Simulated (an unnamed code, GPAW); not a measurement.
## Accuracy in the optics of ZnCl2 (model structure)

Settings are changed, step by step, from a base run on ZnCl2 (model structure). The structure is a model built here, which may or may not match a known phase. The cell is first relaxed with the unnamed code.

Program: GPAW 26.7.0. Level of theory: DFT, LDA, plane-wave PAW (GPAW data sets), scalar-relativistic, RPA, optical limit. Results are calculated unless marked as measured.

Most raw output is cut from this account.

### Step 1. The structure

The cell holds 3 atoms: 1 Zn and 2 Cl. Its edges and angles: a = 3.631 Å, b = 3.631 Å, c = 29.289 Å, α = 90.0°, β = 90.0°, γ = 60.0°. All Cd replaced by Zn in a single layer of CdCl2. Vacuum lies along c. The height across the vacuum is the one that the program set for its solve, not the one typed.

### Step 2. Relaxation

The structure was built or cut out here, so it is relaxed before any spectrum is computed.

This step: DFT, LDA, plane-wave PAW, default files, scalar-relativistic, relaxation (unnamed code).

The input, input.yaml:

```yaml
crystal:
  lattice:
    - [3.630948274, 0.0, 0.0]
    - [1.815474137, 3.1444934452, 0.0]
    - [0.0, 0.0, 18.91]
  atoms:
    - { symbol: Zn, position: [0.6666666667, 0.6666666667, 0.5] }
    - { symbol: Cl, position: [0.0, 0.0, 0.5725656] }
    - { symbol: Cl, position: [0.3333333333, 0.3333333333, 0.4274344] }
  periodic: [true, true, false]
kpoints:
  mp_grid: { grid: [7, 7, 1] }
scf:
  occupations: { method: fermi_dirac, width: 0.05 }
hamiltonian:
  xc: lda
output:
  forces: true
  stress: true
  write_density: true
  write_potential: true
  elf: true
  volumetric_format: npy
relax:
  f_tol: 0.02
  max_steps: 50
  cell: {}
```

Command:

```console
$ dft run input.yaml --threads 1 --pin off --max-ram 4096MiB --backend cpu --events-out ev --progress --plain --runs-dir out
```

Run time: 14 s. Hardware: 1 thread of Arm Neoverse V2, shared host; peak memory 0.43 GiB.

With the open boundary the program solves in a cell lengthened to 29.3 Å along the normal; volumes below are of that cell.

Relaxation path:

| step | energy less that of the first step (eV) | largest force component (eV/Å) | volume (Å³) |
| --- | --- | --- | --- |
| 1 | 0.0000 | 0.6435 | 334.41 |
| 2 | -0.1115 | 0.0384 | 322.92 |
| 3 | -0.1410 | 0.1204 | 308.89 |
| 4 | -0.1439 | 0.0220 | 305.90 |
| 5 | -0.1439 | 0.0003 | 305.70 |
| 6* | -0.1430 | 0.0002 | 305.70 |

Relaxation steps marked * repeat the geometry before them on a plane-wave basis chosen anew for their cell, so energy and pressure can jump there.

Forces are held to the 12 operations that the run works with; a distortion that breaks them can't arise in this run.

```csv
cell as run,before,after,change
a (Å),3.631,3.472,-4.4 %
b (Å),3.631,3.472,-4.4 %
```

The atoms that moved most (Å, along periodic axes as changes of fractional coordinates times the final cell, across vacuum about the mean position):

```csv
atom,dx,dy,dz,length
Cl3,0.000,0.000,0.024,0.024
Cl2,0.000,0.000,-0.024,0.024
```

The relaxed structure:

```xyz
3
Lattice="3.4716 0.0000 0.0000 1.7358 3.0065 0.0000 0.0000 0.0000 29.2889" Properties=species:S:1:pos:R:3
Zn    3.4716    2.0043    9.4550
Cl    0.0000    0.0000   10.8031
Cl    1.7358    1.0022    8.1069
```

The relaxation ends with a largest force component of 1.7e-4 eV/Å.

### Step 3. Ground state

The self-consistent density comes first; it also tells whether there is a gap, which decides the occupations and the need for a Drude term.

This step: DFT, LDA, plane-wave PAW (GPAW data sets), scalar-relativistic, ground state (GPAW 26.7.0).

The cell differs from the one that the last finished run ended in (c 29.289 → 18.910 Å).

The input, gs.py:

```python
from ase import Atoms
from ase.dft.bandgap import bandgap
from gpaw import GPAW, PW, FermiDirac

atoms = Atoms(['Zn', 'Cl', 'Cl'],
              cell=[[3.471600225304, 0.000000000029, 0.000000000000],
                    [1.735800112627, 3.006493986911, 0.000000000000],
                    [0.000000000000, 0.000000000000, 18.910000000000]],
              scaled_positions=[[0.666666666667, 0.666666666667, 0.500000000000],
                                [1.000000000000, 1.000000000000, 0.571288759800],
                                [0.333333333333, 0.333333333333, 0.428711240200]],
              pbc=[True, True, False])
atoms.calc = GPAW(mode=PW(450), xc='LDA', kpts={'size': (7, 7, 1), 'gamma': True},
                  occupations=FermiDirac(0.05), maxiter=150, txt='gs.txt')
print('energy (eV)', atoms.get_potential_energy())
print('Fermi level (eV)', atoms.calc.get_fermi_level())
print('valence electrons', atoms.calc.get_number_of_electrons())
print('gap (eV)', bandgap(atoms.calc, output=None)[0])
print('direct gap (eV)', bandgap(atoms.calc, direct=True, output=None)[0])
atoms.calc.write('gs.gpw')
```

Command:

```console
$ OMP_NUM_THREADS=1 python gs.py
```

Numbers from this step:

| Item | Value |
| --- | --- |
| energy | -9.673 eV |
| Fermi energy | -2.157 eV |
| gap on the k-mesh | 4.653 eV |
| direct gap on the mesh | 4.653 eV |
| electrons | 26 |

There is a gap, 4.65 eV on this mesh (points off the mesh can give less), so no carriers' term is needed.

### Step 4. Bands for the response

At the fixed density, many empty bands are solved on the mesh of the response, since the spectrum sums over them.

This step: DFT, LDA, plane-wave PAW (GPAW data sets), scalar-relativistic, bands at fixed density (GPAW 26.7.0).

The input, nscf.py:

```python
from ase.dft.bandgap import bandgap
from gpaw import GPAW, FermiDirac

calc = GPAW('gs.gpw').fixed_density(kpts={'size': (24, 24, 1), 'gamma': True}, nbands=54, convergence={'bands': 48},
                                    occupations=FermiDirac(0.001), txt='nscf.txt')
print('gap (eV)', bandgap(calc, output=None)[0])
print('direct gap (eV)', bandgap(calc, direct=True, output=None)[0])
print('top band over the Fermi level (eV)', min(calc.get_eigenvalues(kpt=k)[47] for k in range(len(calc.get_ibz_k_points()))) - calc.get_fermi_level())
calc.write('full.gpw', mode='all')
```

Command:

```console
$ OMP_NUM_THREADS=1 python nscf.py
```

Read-outs, printed or worked out from the files:

| Quantity | Value |
| --- | --- |
| gap on the k-mesh | 4.584 eV |

### Step 5. Dielectric function, RPA

Transitions between filled and empty bands, summed over the zone, give the optical response, so mesh, band count and broadening shape it.

The induced potential is part of this response.

This step: DFT, LDA, plane-wave PAW (GPAW data sets), scalar-relativistic, RPA, optical limit (GPAW 26.7.0).

The input, df.py:

```python
from gpaw.response.df import DielectricFunction

df = DielectricFunction('full.gpw', frequencies={'type': 'nonlinear', 'domega0': 0.03, 'omega2': 8},
                        ecut=80,
                        eta=0.15,
                        nbands=48,
                        truncation='2D',
                        txt='df.txt')
for direction in ['x', 'z']:
    df.get_polarizability(xc='RPA', direction=direction, filename=f'df_{direction}.csv')
```

Command:

```console
$ OMP_NUM_THREADS=1 python df.py
```

Numbers from this step:

- static polarisability along x: 1.264 Å
- strongest absorbance peak: 7.407 eV
- peak absorbance: 14.79 %

The absorbance of the free sheet, E ∥ x has structure finer than the step of the table below, so its rows give means over 0.5 eV, whole bins alone (the curve runs from 0 to 15.0 eV). Peaks (eV: height): 7.38: 14.7, 10.59: 11.1.

Values under the direct gap are tails of Lorentzian lines. The absorbance of the free sheet, E ∥ x by photon energy; means over each step:

```
photon energy (eV)  absorbance of the free sheet, E ∥ x (%)
               0.5                                   9.7e-4
               1.0                                  0.00377
               1.5                                  0.00882
               2.0                                   0.0168
               2.5                                   0.0291
               3.0                                   0.0481
               3.5                                   0.0793
               4.0                                    0.137
               4.5                                    0.290
               5.0                                     1.08
               5.5                                     2.74
               6.0                                     3.90
               6.5                                     8.08
               7.0                                     10.9
               7.5                                     13.8
               8.0                                     10.8
               8.5                                     9.51
               9.0                                     9.32
               9.5                                     8.90
              10.0                                     8.09
              10.5                                     10.4
              11.0                                     9.04
              11.5                                     9.16
              12.0                                     8.18
              12.5                                     8.04
              13.0                                     7.41
              13.5                                     7.33
              14.0                                     6.51
              14.5                                     5.85
```

### Step 6. Broadening, 0.3 eV

The broadening is typed; it stands in for lifetimes and for the finite mesh, and it sets peak heights.

The input, df.py:

```python
from gpaw.response.df import DielectricFunction

df = DielectricFunction('full.gpw', frequencies={'type': 'nonlinear', 'domega0': 0.03, 'omega2': 8},
                        ecut=80,
                        eta=0.3,
                        nbands=48,
                        truncation='2D',
                        txt='df.txt')
for direction in ['x']:
    df.get_polarizability(xc='RPA', direction=direction, filename=f'df_{direction}.csv')
```

Command:

```console
$ OMP_NUM_THREADS=1 python df.py
```

Numbers from this step:

| Property | Result |
| --- | --- |
| static polarisability along x | 1.263 Å |
| strongest absorbance peak | 7.455 eV |
| peak absorbance | 12.54 % |

The absorbance of the free sheet has structure finer than the step of the table below, so its rows give means over 0.5 eV, whole bins alone (the curve runs from 0 to 15.0 eV). Peaks (eV: height): base run 7.38: 14.7, 10.59: 11.1; broadening, 0.3 eV 7.44: 12.5, 10.59: 9.99.

The runs together. The absorbance of the free sheet by photon energy; means over each step:

```
photon energy (eV)  base run (%)  broadening, 0.3 eV (%)
               0.5        9.7e-4                 0.00194
               1.0       0.00377                 0.00752
               1.5       0.00882                  0.0176
               2.0        0.0168                  0.0335
               2.5        0.0291                  0.0579
               3.0        0.0481                  0.0956
               3.5        0.0793                   0.157
               4.0         0.137                   0.268
               4.5         0.290                   0.528
               5.0          1.08                    1.34
               5.5          2.74                    2.76
               6.0          3.90                    4.24
               6.5          8.08                    7.55
               7.0          10.9                    10.4
               7.5          13.8                    12.2
               8.0          10.8                    10.6
               8.5          9.51                    9.47
               9.0          9.32                    9.20
               9.5          8.90                    8.82
              10.0          8.09                    8.45
              10.5          10.4                    9.70
              11.0          9.04                    9.10
              11.5          9.16                    8.86
              12.0          8.18                    8.23
              12.5          8.04                    7.90
              13.0          7.41                    7.45
              13.5          7.33                    7.20
              14.0          6.51                    6.54
              14.5          5.85                    5.98
```

The static polarisability stays at 1.26 Å and the strongest peak goes from 7.41 to 7.45 eV.

### Step 7. Fewer bands

Against step 5, at the same geometry, the band count changes.

How many empty bands does the window need?

df.py: that of step 6 with these lines changed.

```diff
@@ -4,4 +4,4 @@
                         ecut=80,
-                        eta=0.3,
-                        nbands=48,
+                        eta=0.15,
+                        nbands=24,
                         truncation='2D',
```

Command:

```console
$ OMP_NUM_THREADS=1 python df.py
```

Numbers from this step:

| Property | Result |
| --- | --- |
| static polarisability along x | 1.217 Å |

The runs together. The absorbance of the free sheet by photon energy; read off at these points:

| photon energy (eV) | base run (%) | fewer bands (%) |
| --- | --- | --- |
| 0.00 | 0 | 0 |
| 0.50 | 8.9e-4 | 8.9e-4 |
| 1.00 | 0.00368 | 0.00368 |
| 1.50 | 0.00870 | 0.00871 |
| 2.00 | 0.0167 | 0.0167 |
| 2.50 | 0.0288 | 0.0288 |
| 3.00 | 0.0476 | 0.0476 |
| 3.50 | 0.0783 | 0.0782 |
| 4.00 | 0.134 | 0.134 |
| 4.50 | 0.271 | 0.270 |
| 5.00 | 0.959 | 0.952 |
| 5.50 | 2.79 | 2.77 |
| 6.00 | 3.83 | - |
| 6.50 | 8.11 | - |
| 7.00 | 10.2 | - |
| 7.38 | 14.7 | - |
| 7.50 | 14.3 | - |
| 8.00 | 10.5 | - |
| 8.50 | 9.41 | - |
| 9.00 | 9.18 | - |
| 9.22 | 9.99 | - |
| 9.50 | 8.91 | - |
| 10.00 | 7.85 | - |
| 10.50 | 10.8 | - |
| 10.59 | 11.1 | - |
| 11.00 | 8.79 | - |
| 11.50 | 9.43 | - |
| 12.00 | 8.08 | - |
| 12.50 | 8.23 | - |
| 13.00 | 7.31 | - |
| 13.50 | 7.42 | - |
| 14.00 | 6.56 | - |
| 14.50 | 5.80 | - |

The static polarisability goes from 1.26 to 1.22 Å.

### Step 8. A changed input

In this try the input is made faulty on purpose, to show what that does.

df.py: that of step 7 with these lines changed.

```diff
@@ -5,3 +5,3 @@
                         eta=0.15,
-                        nbands=24,
+                        nbands=108,
                         truncation='2D',
```

Command:

```console
$ OMP_NUM_THREADS=1 python df.py
```

The run ended with an error.

The fault put into the input: more bands than the ground-state file holds.

The base run's input doesn't have this fault.

### Step 9. Tetrahedron sum

Tetrahedron integration interpolates energies linearly between mesh points.

df.py: that of step 8 with these lines changed.

```diff
@@ -5,4 +5,5 @@
                         eta=0.15,
-                        nbands=108,
+                        nbands=48,
                         truncation='2D',
+                        integrationmode='tetrahedron integration',
                         txt='df.txt')
```

Command:

```console
$ OMP_NUM_THREADS=1 python df.py
```

Numbers from this step:

* static polarisability along x: 1.291 Å
* strongest absorbance peak: 7.440 eV
* peak absorbance: 15.58 %

The tetrahedron sum gives smoother curves; where it departs from the point sum, at least one of the two isn't converged on this mesh.

The absorbance of the free sheet has structure finer than the step of the table below, so its rows give means over 0.5 eV, whole bins alone (the curve runs from 0 to 15.0 eV). Peaks (eV: height): base run 7.38: 14.7, 10.59: 11.1; tetrahedron sum 7.44: 15.6, 10.59: 11.2.

The runs together. The absorbance of the free sheet by photon energy; means over each step:

```csv
photon energy (eV),base run (%),tetrahedron sum (%)
0.5,9.7e-4,9.9e-4
1.0,0.00377,0.00385
1.5,0.00882,0.00901
2.0,0.0168,0.0172
2.5,0.0291,0.0297
3.0,0.0481,0.0490
3.5,0.0793,0.0806
4.0,0.137,0.138
4.5,0.290,0.289
5.0,1.08,1.02
5.5,2.74,2.85
6.0,3.90,3.93
6.5,8.08,8.08
7.0,10.9,11.2
7.5,13.8,14.4
8.0,10.8,11.4
8.5,9.51,9.74
9.0,9.32,9.50
9.5,8.90,8.86
10.0,8.09,8.18
10.5,10.4,10.5
11.0,9.04,8.89
11.5,9.16,8.95
12.0,8.18,8.18
12.5,8.04,8.25
13.0,7.41,7.66
13.5,7.33,7.35
14.0,6.51,6.65
14.5,5.85,5.93
```

The static polarisability goes from 1.26 to 1.29 Å and the strongest peak goes from 7.41 to 7.44 eV.

### Step 10. Local-field cutoff, 130 eV

Local fields come from the short-wavelength part of the response; the cutoff sets how many plane waves describe it.

The input, df.py:

```python
from gpaw.response.df import DielectricFunction

df = DielectricFunction('full.gpw', frequencies={'type': 'nonlinear', 'domega0': 0.03, 'omega2': 8},
                        ecut=130,
                        eta=0.15,
                        nbands=48,
                        truncation='2D',
                        txt='df.txt')
for direction in ['z']:
    df.get_polarizability(xc='RPA', direction=direction, filename=f'df_{direction}.csv')
```

Command:

```console
$ OMP_NUM_THREADS=1 python df.py
```

The Im polarisability per area has structure finer than the step of the table below, so its rows give means over 0.5 eV, whole bins alone (the curve runs from 0 to 15.0 eV). Peaks (eV: height): base run 9.68: 0.135, 11.87: 0.175; local-field cutoff, 130 eV 9.68: 0.135, 11.87: 0.176.

The runs together. Table of Im polarisability per area by photon energy; means over each step:

```
photon energy (eV)  base run (Å)  local-field cutoff, 130 eV (Å)
               0.5        1.5e-4                          1.5e-4
               1.0        3.1e-4                          3.1e-4
               1.5        4.8e-4                          4.8e-4
               2.0        6.5e-4                          6.5e-4
               2.5        8.4e-4                          8.4e-4
               3.0       0.00106                         0.00106
               3.5       0.00132                         0.00132
               4.0       0.00164                         0.00164
               4.5       0.00209                         0.00208
               5.0       0.00290                         0.00287
               5.5       0.00599                         0.00587
               6.0        0.0164                          0.0159
               6.5        0.0220                          0.0218
               7.0        0.0218                          0.0217
               7.5        0.0224                          0.0221
               8.0        0.0559                          0.0550
               8.5        0.0780                          0.0778
               9.0        0.0824                          0.0819
               9.5         0.115                           0.114
              10.0         0.109                           0.108
              10.5         0.110                           0.109
              11.0         0.140                           0.139
              11.5         0.170                           0.170
              12.0         0.166                           0.166
              12.5         0.133                           0.134
              13.0         0.123                           0.123
              13.5         0.142                           0.143
              14.0         0.173                           0.174
              14.5         0.203                           0.204
```

### Step 11. The ladder

Missteps, static runs and runs along another axis are left out of this table.

Results by setting:

| no. | run | static polarisability along x (Å) |
| --- | --- | --- |
| 1 | dielectric function, RPA | 1.264 |
| 2 | broadening, 0.3 eV | 1.263 |
| 3 | fewer bands | 1.217 |
| 4 | tetrahedron sum | 1.291 |

### Step 12. Outcome

| Quantity | Value |
| --- | --- |
| static polarisability along x | 1.26 Å |
| strongest absorbance peak | 7.41 eV |
| peak absorbance | 14.8 % |

What this shows: The static polarisability, missteps apart, moves most in “fewer bands” (-4 %) and “tetrahedron sum” (+2 %). It changes by under 1 % in “broadening, 0.3 eV”. In the base run the highest peak of the absorbance is 14.8 % of normally incident light, at 7.41 eV (E ∥ x, up to 15 eV). Across the runs of step 11 the static polarisability along x runs from 1.22 Å (fewer bands) to 1.29 Å (tetrahedron sum). Excitons and phonon-assisted transitions are missing; LDA gaps are as a rule too small, which pulls the onset down and the polarisability up. The sum runs over mesh points, so small or evenly spaced maxima can still be ripples of the mesh. GPAW gives the polarisability directly, with the Coulomb interaction cut off across the sheet. In this version of GPAW the matrix elements of the optical limit are incomplete, which can lower ε − 1 by up to a tenth where first-row anions or d states rule, and shift it by more in d metals.

[Machine, clock and banner lines and Python warnings are left out of the logs.]

[Logs are printed without paths, hosts, clocks, repeated set-up lines and the standing remarks that a program may print on its own settings, such as how far it seeks lower states.]

[Hosts, paths, dates, database ids (printed as entryN), source tags and the programs' standing remarks are cut or masked in the printed files.]
